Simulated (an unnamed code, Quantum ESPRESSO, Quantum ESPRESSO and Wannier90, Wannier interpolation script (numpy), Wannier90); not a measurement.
**PdAu: intrinsic spin Hall effect**

Wanted: a Wannier model of PdAu with spin–orbit coupling and its spin Hall conductivity.

Main program and level: Quantum ESPRESSO and Wannier90; PBEsol, plane waves, spinors with spin–orbit coupling; Wannier interpolation.

Report form: the programs' logs are mostly left out.

In doubt: a PseudoDojo file used here is known to give poor structures and forces, which bears on pressures, cells, forces and phonons.

### 1. The starting structure

Symmetry: R-3m, No. 166, trigonal system. Conventional cell: a = 2.852 Å, b = 2.852 Å, c = 13.836 Å, α = 90.00°, β = 90.00°, γ = 120.00°. Nearest to Pd lie 6 Au at 2.83 Å and 6 Pd at 2.85 Å. Nearest to Au lie 6 Pd at 2.83 Å and 6 Au at 2.85 Å. Farther neighbours are not listed.

The cell is taken from the Materials Project. The cell comes from a database of computed structures and need not be a phase that has been made.

### 2. The state with spin–orbit coupling

A spin Hall current needs spin–orbit coupling here, so the states are spinors from the start. The run fixes the density and the energy scale for the windows of the Wannier step.

The input, scf.in:

```
&control
  calculation = 'scf', prefix = 'w', outdir = './tmp', pseudo_dir = './pseudo'
/
&system
  ibrav = 0, nat = 2, ntyp = 2
  ecutwfc = 70
  occupations = 'smearing', smearing = 'gauss', degauss = 0.009996
  nbnd = 55
  noncolin = .true., lspinorb = .true.
/
&electrons
  conv_thr = 1e-09, mixing_beta = 0.4, mixing_mode = 'plain', electron_maxstep = 100
/
CELL_PARAMETERS angstrom
 1.42622634 0.82343216 4.61186401
 -1.42622634 0.82343216 4.61186401
 0.00000000 -1.64686432 4.61186401
ATOMIC_SPECIES
 Pd 1.0 Pd.upf
 Au 1.0 Au.upf
ATOMIC_POSITIONS crystal
 Pd 0.50000000 0.50000000 0.50000000
 Au 0.00000000 0.00000000 0.00000000
K_POINTS automatic
 6 6 6 0 0 0
```

Launch:

```
> OMP_NUM_THREADS=1 mpirun -n 4 pw.x -nk 4 -in scf.in > scf.out
```

Wall time 63 s (4 MPI ranks of Arm Neoverse V2, shared host); 4.2 min of CPU time.

Numbers from this step:

```yaml
fermi_energy: 19.31 eV
```

The run, held to time reversal, converged; its Fermi energy lies at 19.31 eV on this program's zero.

### 3. Reference path

A path that lies mostly off the mesh serves as the test of the interpolation.

The input, bands.in:

```
&control
  calculation = 'bands', prefix = 'w', outdir = './tmp', pseudo_dir = './pseudo', verbosity = 'low'
/
&system
  ibrav = 0, nat = 2, ntyp = 2
  ecutwfc = 70
  occupations = 'smearing', smearing = 'gauss', degauss = 0.009996
  nbnd = 55
  noncolin = .true., lspinorb = .true.
/
&electrons
  conv_thr = 1e-09, mixing_beta = 0.4, mixing_mode = 'plain', electron_maxstep = 100, diago_full_acc = .true.
/
CELL_PARAMETERS angstrom
 1.42622634 0.82343216 4.61186401
 -1.42622634 0.82343216 4.61186401
 0.00000000 -1.64686432 4.61186401
ATOMIC_SPECIES
 Pd 1.0 Pd.upf
 Au 1.0 Au.upf
ATOMIC_POSITIONS crystal
 Pd 0.50000000 0.50000000 0.50000000
 Au 0.00000000 0.00000000 0.00000000
K_POINTS crystal_b
6
 0.00000000 0.00000000 0.00000000 10
 0.50000000 0.50000000 0.50000000 10
 0.81208077 0.18791923 0.50000000 10
 0.50000000 -0.18791923 0.18791923 10
 0.50000000 -0.00000000 0.00000000 10
 0.00000000 0.00000000 0.00000000 10
```

Launch:

```
> OMP_NUM_THREADS=1 mpirun -n 4 pw.x -nk 4 -in bands.in > bands.out
```

Run time: 60 s. Hardware: 4 MPI ranks; 4 min of CPU time.

### 4. States on the Wannier mesh

This interface needs every point of a uniform mesh, without symmetry, and many empty states for the outer window.

The input, nscf.in:

```
&control
  calculation = 'nscf', prefix = 'w', outdir = './tmp', pseudo_dir = './pseudo', verbosity = 'low'
/
&system
  ibrav = 0, nat = 2, ntyp = 2
  ecutwfc = 70
  occupations = 'smearing', smearing = 'gauss', degauss = 0.009996
  nbnd = 90
  noncolin = .true., lspinorb = .true.
  nosym = .true., noinv = .true.
/
&electrons
  conv_thr = 1e-09, mixing_beta = 0.4, mixing_mode = 'plain', electron_maxstep = 100, diago_full_acc = .true.
/
CELL_PARAMETERS angstrom
 1.42622634 0.82343216 4.61186401
 -1.42622634 0.82343216 4.61186401
 0.00000000 -1.64686432 4.61186401
ATOMIC_SPECIES
 Pd 1.0 Pd.upf
 Au 1.0 Au.upf
ATOMIC_POSITIONS crystal
 Pd 0.50000000 0.50000000 0.50000000
 Au 0.00000000 0.00000000 0.00000000
K_POINTS crystal
216
 0.0000000000 0.0000000000 0.0000000000 0.00462963
 0.0000000000 0.0000000000 0.1666666667 0.00462963
 0.0000000000 0.0000000000 0.3333333333 0.00462963
 ... (the rest of the uniform mesh)
```

Launch:

```
> OMP_NUM_THREADS=1 mpirun -n 4 pw.x -nk 4 -in nscf.in > nscf.out
```

It took 8 min on 4 MPI ranks; 32 min of CPU time.

### 5. The interface to Wannier90

Overlaps between neighbouring points give spreads and the position operator; the spin matrices serve the spin current.

The input, pw2wan.in:

```
&inputpp
  outdir = './tmp', prefix = 'w', seedname = 'w'
  write_mmn = .true., write_amn = .true., write_spn = .true., spn_formatted = .true.
/
```

Launch:

```
> OMP_NUM_THREADS=1 mpirun -n 4 pw2wannier90.x -in pw2wan.in > pw2wannier90.out
```

Elapsed: 88 s, on 4 MPI ranks.

### 6. Wannier90

The subspace is chosen for smoothness across the zone with the frozen states kept; with no localisation steps the functions are the projections of the trial orbitals on that subspace.

The input, w.win:

```
num_wann = 36
num_bands = 74
exclude_bands = 1-16
dis_win_max = 59.98
dis_froz_max = 22.31
dis_num_iter = 100
dis_conv_tol = 1e-7
dis_mix_ratio = 0.8
num_iter = 0
conv_tol = 1e-6
conv_window = 4
num_print_cycles = 50
guiding_centres = true
spinors = true
spn_formatted = true
write_u_matrices = true
begin projections
f=0.500000,0.500000,0.500000:s;p;d
f=0.000000,0.000000,0.000000:s;p;d
end projections
begin unit_cell_cart
ang
 1.42622634 0.82343216 4.61186401
 -1.42622634 0.82343216 4.61186401
 0.00000000 -1.64686432 4.61186401
end unit_cell_cart
begin atoms_frac
Pd 0.50000000 0.50000000 0.50000000
Au 0.00000000 0.00000000 0.00000000
end atoms_frac
mp_grid = 6 6 6
begin kpoints
 0.0000000000 0.0000000000 0.0000000000
 0.0000000000 0.0000000000 0.1666666667
 0.0000000000 0.0000000000 0.3333333333
 ... (the rest of the uniform mesh)
end kpoints
```

Launch:

```
> OMP_NUM_THREADS=1 mpirun -n 4 wannier90.x w > wannier90.out
```

Read from the output:

```
gauge-invariant spread : 27.53 Å²
diagonal spread        : 8.71e-4 Å²
off-diagonal spread    : 20.32 Å²
total spread           : 47.86 Å²
```

### 7. Check of the interpolation

Before any sum the model is held against the path.

The input, w.win:

```
(the same file with)
geninterp = true
```

Launch:

```
> OMP_NUM_THREADS=1 postw90.x w > geninterp.out
```

Wannier model against the run's bands. The electronic bands at the labelled points (eV, zero at the Fermi level; # counts the bands kept):

```
  point    #17    #18    #19    #20    #21    #22    #23    #24
      Γ  -1.57  -1.57  -0.53  -0.53  -0.26  -0.26   0.14   0.14
halfway  -1.78  -1.78  -1.66  -1.66  -0.76  -0.76  -0.54  -0.54
      T  -2.07  -2.07  -2.03  -2.03  -1.06  -1.06  -0.85  -0.85
halfway  -1.47  -1.47  -0.79  -0.79  -0.07  -0.07   0.15   0.15
     H2  -0.98  -0.98  -0.43  -0.43   4.17   4.17   5.22   5.22
halfway  -1.02  -1.02  -0.50  -0.50   3.99   3.99   5.18   5.18
     H0  -0.98  -0.98  -0.43  -0.43   4.17   4.17   5.22   5.22
halfway  -0.95  -0.95  -0.63  -0.63   2.79   2.79   3.67   3.67
      L  -1.33  -1.33   0.04   0.04   2.15   2.15   2.50   2.50
halfway  -1.67  -1.67  -0.97  -0.97  -0.77  -0.77   3.81   3.81
      Γ  -1.57  -1.57  -0.53  -0.53  -0.26  -0.26   0.14   0.14
```

The same for DFT:

| point | #17 | #18 | #19 | #20 | #21 | #22 | #23 | #24 |
| --- | --- | --- | --- | --- | --- | --- | --- | --- |
| Γ | -1.57 | -1.57 | -0.53 | -0.53 | -0.26 | -0.26 | 0.14 | 0.14 |
| T | -2.07 | -2.07 | -2.03 | -2.03 | -1.06 | -1.06 | -0.85 | -0.85 |
| H2 | -0.97 | -0.97 | -0.43 | -0.43 | 4.10 | 4.10 | 4.82 | 4.82 |
| H0 | -0.97 | -0.97 | -0.43 | -0.43 | 4.10 | 4.10 | 4.82 | 4.82 |
| L | -1.33 | -1.33 | 0.04 | 0.04 | 2.15 | 2.15 | 2.50 | 2.50 |
| Γ | -1.57 | -1.57 | -0.53 | -0.53 | -0.26 | -0.26 | 0.14 | 0.14 |

Numbers from this step:

- miss along the path near the Fermi energy, r.m.s.: 0.0066 eV
- miss along the path near the Fermi energy, largest: 0.0652 eV

### 8. Sums over the zone

Now the model is summed over the zone. Several meshes show the convergence; the finer ones use the symmetry of the state to skip equivalent points.

A script takes Wannier90's subspace and gauge as they are, with no iterations of its own, and reads the exact spin matrices. Pairs of states closer than 0.02 eV are damped in the spin and orbital sums (the key broadening serves the optics alone). Meshes are rounded to multiples of the Wannier mesh, and the results are averaged over the point group, which imposes its zeros and equalities. 

The input, berry.in:

```
seed = w
model = wannier90
reduce_mesh = true
fermi_energy = 19.31203
temperature = 100
threads = 4
electrons = 21
meshes = 24 24 24  48 48 48  72 72 72
outer_window = 10.45 59.98
frozen_window = 10.45 22.31
broadening = 0.1
```

Launch:

```
> python berry.py berry.in
```

Wall time 52 s (4 threads); peak memory 0.75 GiB.

Counting electrons on the dense mesh moves the Fermi energy by -24 meV from the typed one; the mesh and smearing of the self-consistent run and the miss of the model all enter. All sums of the script use the moved value.

The model follows the run's bands within 1.5 eV of the Fermi energy to 6.6 meV r.m.s. and 65 meV at worst, inside the 50 and 400 meV that were set as limits.

On the meshes from coarse to fine the spin Hall component z:xy at 100 K reads 1030, 1038 and 1046 (hbar/e) S/cm. The last step changes it by under 1 %, so at the Fermi energy the sum has settled for this model.

T = 100 K, mesh [72, 72, 72]. The spin Hall conductivity by shift of the Fermi energy, zero at the neutral filling; values in (hbar/e) S/cm:

| shift of the Fermi energy (eV) | z:xy | x:yz | y:zx |
| --- | --- | --- | --- |
| -1.50 | 786 | 476 | 607 |
| -1.35 | 899 | 698 | 852 |
| -1.20 | 949 | 851 | 1093 |
| -1.05 | 890 | 1070 | 1353 |
| -0.95 | 760 | 1262 | 1456 |
| -0.80 | 490 | 1415 | 1472 |
| -0.65 | 752 | 1590 | 1614 |
| -0.50 | 1162 | 1680 | 1686 |
| -0.35 | 1495 | 1686 | 1620 |
| -0.20 | 1442 | 1296 | 1353 |
| -0.05 | 1108 | 892 | 976 |
| 0.00 | 1046 | 766 | 859 |
| 0.05 | 920 | 689 | 790 |
| 0.20 | 612 | 567 | 684 |
| 0.35 | 455 | 462 | 497 |
| 0.50 | 372 | 403 | 424 |
| 0.65 | 320 | 363 | 378 |
| 0.80 | 284 | 332 | 344 |
| 0.95 | 255 | 308 | 318 |
| 1.05 | 239 | 295 | 305 |
| 1.20 | 220 | 282 | 290 |
| 1.35 | 203 | 272 | 279 |
| 1.50 | 190 | 269 | 275 |

### 9. Spin Hall conductivity by postw90

postw90 gives one component by its own formula, as a check of size and sign.

The input, w.win:

```
(the same file with)
berry = true
berry_task = shc
shc_method = qiao
berry_kmesh = 18 18 18
shc_alpha = 2
shc_beta = 3
shc_gamma = 1
kubo_adpt_smr = false
kubo_smr_fixed_en_width = 0.1
fermi_energy_min = 18.3120
fermi_energy_max = 20.3120
fermi_energy_step = 0.1
```

Launch:

```
> OMP_NUM_THREADS=1 mpirun -n 4 postw90.x w > shc.out
```

T = 0 K, mesh [18, 18, 18]. Spin Hall conductivity, x:yz against shift of the Fermi energy, zero at the Fermi energy typed for the model:

| shift of the Fermi energy (eV) | spin Hall conductivity, x:yz ((hbar/e) S/cm) |
| --- | --- |
| -1.000 | 1290 |
| -0.900 | 1031 |
| -0.800 | 1355 |
| -0.700 | 1501 |
| -0.600 | 1726 |
| -0.500 | 1716 |
| -0.400 | 1383 |
| -0.300 | 1223 |
| -0.200 | 1282 |
| -0.100 | 941 |
| 0.000 | 602 |
| 0.100 | 547 |
| 0.200 | 454 |
| 0.300 | 432 |
| 0.400 | 362 |
| 0.500 | 328 |
| 0.600 | 283 |
| 0.700 | 261 |
| 0.800 | 252 |
| 0.900 | 244 |
| 1.000 | 225 |

The scan is centred on the Fermi energy typed for the model. At zero temperature and on this coarse mesh it is a rough check: at zero shift it gives 602, and the dense sum at 100 K gave 766 for this component, at a Fermi energy moved by -24 meV. The two also damp close pairs of states differently (0.1 and 0.02 eV), which matters where spin–orbit splittings are that small.

### 10. By hand

The volume an atom is 16.25 Å³, and its cube root, d = 2.53 Å, serves as a length scale. One conductance quantum over that length gives (e²/h)/d = 3.874×10⁻⁵ S / 2.53×10⁻⁸ cm = 1531 S/cm. The computed 1046 (ħ/e) × S/cm is 0.68 of that. For a sample with a resistivity of 50 μΩ cm (σ = 2×10⁴ S/cm, a value assumed for the example) the spin Hall angle, θ = (2e/ħ) σ_s/σ, would be 2 × 1046/20000 = 10 %; authors who leave out the factor 2 quote half of that.

### 11. What came out

```json
{
 "spin Hall conductivity z:xy (spin:current,field) at 100 K": "1046 (hbar/e) S/cm",
 "Wannier functions": "36, miss along the path 6.6 meV r.m.s. near the Fermi energy"
}
```

**Reading.** The spin Hall conductivity z:xy is 1046 (hbar/e) S/cm, a sizeable value. Within ±1.0 eV this spin Hall component is largest in size, about 1534, with the Fermi energy shifted by -0.25 eV; away from zero shift the mesh wasn't checked. Along the transition series the intrinsic spin Hall conductivity tends to be negative up to about seven s and d electrons an atom and positive beyond, following the sign of L·S. This crystal has 10, and its sign follows the trend. Only the intrinsic part is computed; wherever there are carriers, scattering adds side-jump and skew parts of either sign. The cell comes from a database of computed structures and need not be a phase that has been made.

[Logs and program files are shortened in this print: banners, set-up blocks, solver, clock and traceback lines can be left out without a mark of their own.]

[Logs are printed without paths, hosts, clocks, repeated set-up lines and the standing remarks that a program may print on its own settings, such as how far it seeks lower states.]

[Hosts, paths, dates, database ids (printed as entryN), source tags and the programs' standing remarks are cut or masked in the printed files.]

[Where a cell is said to come from a database of computed structures, the database is the Materials Project.]

[Lattice constants of own cells that a recipe calls measured were typed without a cited source.]

[This study's Quantum ESPRESSO runs used version 7.5.]
